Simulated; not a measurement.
**Optical response of a layer of FeH2S2 (model structure)**

Wanted: the polarisability per area and the absorbance of a FeH2S2 (model structure) sheet. The cell was made here by substitution or stacking, whether or not such a phase is known.

Program: an electronic-structure code. Level of theory: DFT, PBE, plane-wave PAW, default files, scalar-relativistic, independent-particle optical response without local fields. Results are calculated unless marked as measured.

Most raw output is cut from this account.

## Step 1: The starting structure

The cell holds 5 atoms: 1 Fe, 2 S and 2 H. Cell: a = 3.942 Å, b = 3.942 Å, c = 33.463 Å, α = 90.0°, β = 90.0°, γ = 120.0°. All O replaced by S in a single layer of FeH2O2. Vacuum lies along c. The height across the vacuum is the one that the program set for its solve, not the one typed.

Structure file:

```cif
data_structure
_symmetry_space_group_name_H-M 'P 1'
_symmetry_Int_Tables_number 1
_cell_length_a 3.9418
_cell_length_b 3.9418
_cell_length_c 33.4632
_cell_angle_alpha 90.000
_cell_angle_beta 90.000
_cell_angle_gamma 120.000
_cell_volume 450.28
loop_
_atom_site_label
_atom_site_type_symbol
_atom_site_fract_x
_atom_site_fract_y
_atom_site_fract_z
_atom_site_occupancy
Fe1 Fe 0.66667 0.33333 0.29847 1
S2 S 0.00000 0.00000 0.33556 1
S3 S 0.33333 0.66667 0.26138 1
H4 H 0.00000 0.00000 0.37066 1
H5 H 0.33333 0.66667 0.22628 1
```

## Step 2: Relaxation

The structure was built or cut out here, so it is relaxed before any spectrum is computed.

This step: DFT, PBE, plane-wave PAW, default files, scalar-relativistic, relaxation.

input.yaml

```yaml
crystal:
  lattice:
    - [3.94175654, 0.0, 0.0]
    - [-1.97087827, 3.4136613, 0.0]
    - [0.0, 0.0, 19.97552948]
  atoms:
    - { symbol: Fe, position: [0.66666667, 0.33333333, 0.5], spin: 3.0 }
    - { symbol: S, position: [0.0, 0.0, 0.56213709] }
    - { symbol: S, position: [0.33333333, 0.66666667, 0.43786291] }
    - { symbol: H, position: [0.0, 0.0, 0.62093821] }
    - { symbol: H, position: [0.33333333, 0.66666667, 0.37906179] }
  periodic: [true, true, false]
magnetization:
  spin_polarized: true
kpoints:
  mp_grid: { grid: [8, 8, 1] }
scf:
  occupations: { method: fermi_dirac, width: 0.05 }
hamiltonian:
  xc: pbe
  pseudopotentials: { kind: paw }
output:
  forces: true
  stress: true
relax:
  f_tol: 0.02
  max_steps: 50
  cell: {}
```

Run with:

```sh
dft run input.yaml --threads 4 --pin off --max-ram 8192MiB --backend cpu --events-out ev --progress --plain --runs-dir out
```

It took 21 s on 4 threads of Intel Xeon Platinum 8488C (Sapphire Rapids), shared host; peak memory 0.9 GiB.

With the open boundary the program solves in a cell lengthened to 33.5 Å along the normal; volumes below are of that cell.

Step by step:

```tsv
step	energy less that of the first step (eV)	largest force component (eV/Å)	volume (Å³)
1	0.0000	7.4756	450.28
2	-0.9234	2.7693	437.46
3	-1.1695	1.0679	413.30
4	-1.2114	0.0957	412.37
5	-1.2139	0.0539	409.64
6	-1.2158	0.0036	405.00
7*	-1.2122	0.0053	405.00
```

Relaxation steps marked * repeat the geometry before them on a plane-wave basis chosen anew for their cell, so energy and pressure can jump there.

Forces are held to the 12 operations that the run works with; a distortion that breaks them can't arise in this run.

```tsv
cell as run	before	after	change
a (Å)	3.942	3.738	-5.2 %
b (Å)	3.942	3.738	-5.2 %
```

The atoms that moved most (Å, along periodic axes as changes of fractional coordinates times the final cell, across vacuum about the mean position):

```tsv
atom	dx	dy	dz	length
H5	0.000	0.000	-0.182	0.182
H4	0.000	0.000	0.182	0.182
```

The relaxed structure:

```xyz
5
Lattice="3.7383 0.0000 0.0000 -1.8692 3.2375 0.0000 0.0000 0.0000 33.4632" Properties=species:S:1:pos:R:3
Fe    1.8692    1.0792    9.9878
S     0.0000    0.0000   11.2278
S     0.0000    2.1583    8.7477
H     0.0000    0.0000   12.5855
H     0.0000    2.1583    7.3901
```

The relaxation ends with a largest force component of 0.0053 eV/Å.

## Step 3: Ground state and bands

First the ground state: is it a metal or has it a gap?

This step: DFT, PBE, plane-wave PAW, default files, scalar-relativistic, ground state.

The cell differs from the one that the last finished run ended in (c 33.463 → 20.200 Å).

input.yaml

```yaml
crystal:
  lattice:
    - [3.7383338892, 0.0, 0.0]
    - [-1.8691669446, 3.2374921158, 0.0]
    - [0.0, 0.0, 20.2]
  atoms:
    - { symbol: Fe, position: [0.6666666667, 0.3333333333, 0.5], spin: 3.0 }
    - { symbol: S, position: [0.0, 0.0, 0.5613871728] }
    - { symbol: S, position: [0.3333333333, 0.6666666667, 0.4386128272] }
    - { symbol: H, position: [0.0, 0.0, 0.6285992462] }
    - { symbol: H, position: [0.3333333333, 0.6666666667, 0.3714007538] }
magnetization:
  spin_polarized: true
kpoints:
  mp_grid: { grid: [8, 8, 1] }
  band_path:
    path:
      - [0.0, 0.0, 0.0]
      - [0.5, 0.0, 0.0]
      - [0.33333333, 0.33333333, 0.0]
      - [0.0, 0.0, 0.0]
    npoints: 20
scf:
  occupations: { method: fermi_dirac, width: 0.05 }
  n_extra_bands: 11
hamiltonian:
  xc: pbe
  pseudopotentials: { kind: paw }
output:
  forces: true
  stress: true
  populations: true
  write_bands: true
  write_density: true
  write_potential: true
  elf: true
  volumetric_format: npy
```

The job ended after 5.3 s (4 threads; peak memory 0.76 GiB; 19 s of CPU time).

This step gave:

- free energy: -6316.5936 eV
- Fermi energy: -0.6296 eV
- gap by band count: 0.2544 eV
- magnetization: 3.954 μB
- absolute magnetization: 3.990 μB
- site moments: 3.370, 0.04249, 0.04249, 0.001447, 0.001447 μB
- electrons: 30
- symmetry operations: 12
- gap on the path: 0.2460 eV

There is a gap, 0.25 eV on the path, so no carriers' term is needed. The cell is left with forces up to 0.01 eV/Å after its relaxation.

Both spins together. Electronic bands along the path, in eV, zero at the Fermi level; v1 is the highest filled band, c1 the lowest empty one:

```tsv
point	v4	v3	v2	v1	c1	c2	c3	c4
Γ	-1.21	-0.35	-0.10	-0.10	0.16	0.16	1.92	2.00
halfway	-1.97	-1.29	-0.31	-0.16	0.24	0.39	1.27	1.93
M	-2.49	-1.62	-0.50	-0.11	0.17	0.24	1.51	2.11
halfway	-2.46	-1.41	-0.68	-0.25	0.16	0.18	1.59	1.78
K	-2.45	-1.23	-1.23	-0.11	0.14	0.14	1.62	1.62
halfway	-2.22	-0.86	-0.70	-0.23	0.25	0.32	1.52	1.56
Γ	-1.21	-0.35	-0.10	-0.10	0.16	0.16	1.92	2.00
```

Spin density in the ca plane at fractional y = 0.667, with atoms of S and H within 0.2 Å of it.

Ten even steps from '0' (-0.004 e/Å³) to '9' (0.067 e/Å³), each cell a mean:
```
00000000000000000000000011476311211000000000
00000000000000000000000002698301211000000000
00000000000000000000001111466311211000000000
00000000000000000000012332122211111000000000
00000000000000000000013784100001110000000000
00000000000000000000002565200000000000000000
00000000000000000000000113200000000000000000
00000000000000000000012685200000000000000000
00000000000000000000013674100111110000000000
00000000000000000000011221123211111000000000
```
Atoms in or near the plane, at fractional coordinates: S at (0.44, 0.33), H at (0.37, 0.33).

ELF in the ca plane at fractional y = 0.667, with atoms of S and H within 0.2 Å of it. It is the smooth field of the valence electrons, not physical close to the nuclei.

Ten even steps from '0' (0.00) to '9' (1.00), each cell a mean:
```
00000000000000000012321113677532210000000000
00000000000000000000110113687533320000000000
00000000000000000013432113677432210000000000
00000000000000133346775212455311000000000000
00000000000002578767888411122100000000000000
00000000000015899986357520000000000000000000
00000000000026999995016520000000000000000000
00000000000015899986467510000000000000000000
00000000000002577667888411232100000000000000
00000000000000122236774212465321100000000000
```
Atoms in or near the plane, at fractional coordinates: S at (0.44, 0.33), H at (0.37, 0.33).

## Step 4: Spectrum

The spectrum is a sum over vertical transitions between filled and empty bands at the fixed density, so many empty bands are needed.

This step: DFT, PBE, plane-wave PAW, default files, scalar-relativistic, independent-particle optical response without local fields.

input.yaml, the sections that differ from step 3:

```yaml
kpoints:
  mp_grid: { grid: [8, 8, 1] }
scf:
  occupations: { method: gaussian, width: 0.02 }
output:
  optics:
    e_range: [0, 20]
    de: 0.05
    sigma: 0.1
    nscf_kmesh: { grid: [12, 12, 1] }
    bands: { spectra_wanted_up_to: 20 }
# crystal, magnetization, hamiltonian: as in step 3
```

It took 33 s on 4 threads; peak memory 1.6 GiB.

This step gave:

```
magnetization                                         : 4 μB
absolute magnetization                                : 4.037 μB
site moments                                          : 3.395, 0.04431, 0.04431, 0.001456, 0.001456 μB
static polarisability along x                         : 13.82 Å
onset (0.5 % absorbance, or the direct gap if higher) : 0.2441 eV
strongest absorbance peak                             : 10.52 eV
peak absorbance                                       : 12.55 %
least direct gap on the mesh                          : 0.2441 eV
bands summed                                          : 101
spectra valid up to                                   : 26.38 eV
program's estimate of the k-sum error in Im epsilon   : 0.1 %
electrons in the f-sum                                : 17.35
```

The absorbance of the free sheet, E ∥ x or y has structure finer than the step of the table below, so its rows give means over 1 eV, whole bins alone (the curve runs from 0 to 20 eV). Peaks (eV: height): 3.5: 7.28, 4.5: 8.33, 7.2: 12.3, 7.6: 12.1, 8.8: 12.0, 10.5: 12.5, 13.9: 8.14.

The absorbance of the free sheet, E ∥ x or y by photon energy; means over each step:

photon energy (eV), absorbance of the free sheet, E ∥ x or y (%) and a bar:
```
        1        1.1 
        2        1.2 
        3        3.1 ######
        4        5.8 ##############
        5        5.4 ############
        6        5.6 #############
        7       11.4 ##############################
        8       10.7 ############################
        9       10.2 ###########################
       10       10.0 ##########################
       11        9.8 #########################
       12        7.6 ###################
       13        7.0 #################
       14        7.0 #################
       15        5.5 #############
       16        3.6 #######
       17        3.2 ######
       18        2.7 #####
       19        2.3 ####
```

The Im polarisability per area, E ∥ x or y has structure finer than the step of the table below, so its rows give means over 0.5 eV, whole bins alone (the curve runs from 0 to 20 eV). Peaks (eV: height): 0.50: 19.3, 3.45: 3.58, 7.15: 3.10.

The Im polarisability per area, E ∥ x or y by photon energy; means over each step:

```tsv
photon energy (eV)	Im polarisability per area, E ∥ x or y (Å)
0.5	12.7
1.0	0.157
1.5	1.15
2.0	1.06
2.5	0.428
3.0	1.42
3.5	3.02
4.0	1.97
4.5	2.49
5.0	2.03
5.5	0.968
6.0	1.31
6.5	2.82
7.0	3.03
7.5	2.72
8.0	2.36
8.5	1.96
9.0	2.15
9.5	1.72
10.0	1.71
10.5	1.93
11.0	1.51
11.5	1.26
12.0	1.07
12.5	0.979
13.0	0.871
13.5	0.928
14.0	0.883
14.5	0.703
15.0	0.617
15.5	0.466
16.0	0.364
16.5	0.319
17.0	0.313
17.5	0.291
18.0	0.241
18.5	0.222
19.0	0.193
19.5	0.167
```

Re polarisability per area, E ∥ x or y against photon energy:

```tsv
photon energy (eV)	Re polarisability per area, E ∥ x or y (Å)
0.0	13.8
0.5	1.62
1.0	0.177
1.5	2.33
2.0	1.37
2.5	2.33
3.0	3.81
3.5	1.79
4.0	1.51
4.5	0.653
5.0	0.586
5.5	0.985
6.0	2.43
6.5	1.77
7.0	0.841
7.5	0.509
8.0	-0.288
8.5	-0.153
9.0	-0.446
9.5	-0.392
10.0	-0.375
10.5	-0.445
11.0	-1.10
11.5	-0.843
12.0	-0.939
12.5	-0.675
13.0	-0.742
13.5	-0.686
14.0	-0.881
14.5	-0.792
15.0	-0.864
15.5	-0.825
16.0	-0.701
16.5	-0.653
17.0	-0.602
17.5	-0.566
18.0	-0.551
18.5	-0.464
19.0	-0.481
19.5	-0.454
20.0	-0.437
```

## Step 5: Summary of results

| Property | Result |
| --- | --- |
| gap on the path | 0.246 eV |
| static polarisability along x | 13.8 Å |
| onset (0.5 % absorbance, or the direct gap if higher) | 0.244 eV |
| strongest absorbance peak | 10.5 eV |
| peak absorbance | 12.6 % |

**Reading.** At this level (PBE, independent particles) the FeH2S2 sheet has a static in-plane polarisability of 13.82 Å and absorbs 0.8 % of green light at normal incidence. Lines 0.1 eV wide carry a tail of absorption under the direct gap, past the threshold already at 0.19 eV. In the base run the highest peak of the absorbance is 12.6 % of normally incident light, at 10.52 eV (E ∥ x, up to 20 eV). Excitons and phonon-assisted transitions are missing, and so are local fields; PBE gaps are as a rule too small, which pulls the onset down and the polarisability up. In the base run ε includes the program's bounded estimate of what the bands above those summed add. The magnetic state comes from one start and need not be the lowest. In the base run the cell is 20.2 Å high, and the in-plane polarisability is (ε − 1) times that height over 4π; a run in another cell uses its own height.

[Logs are printed without paths, hosts, clocks, repeated set-up lines and the standing remarks that a program may print on its own settings, such as how far it seeks lower states.]

[Hosts, paths, dates, database ids (printed as entryN), source tags and the programs' standing remarks are cut or masked in the printed files.]
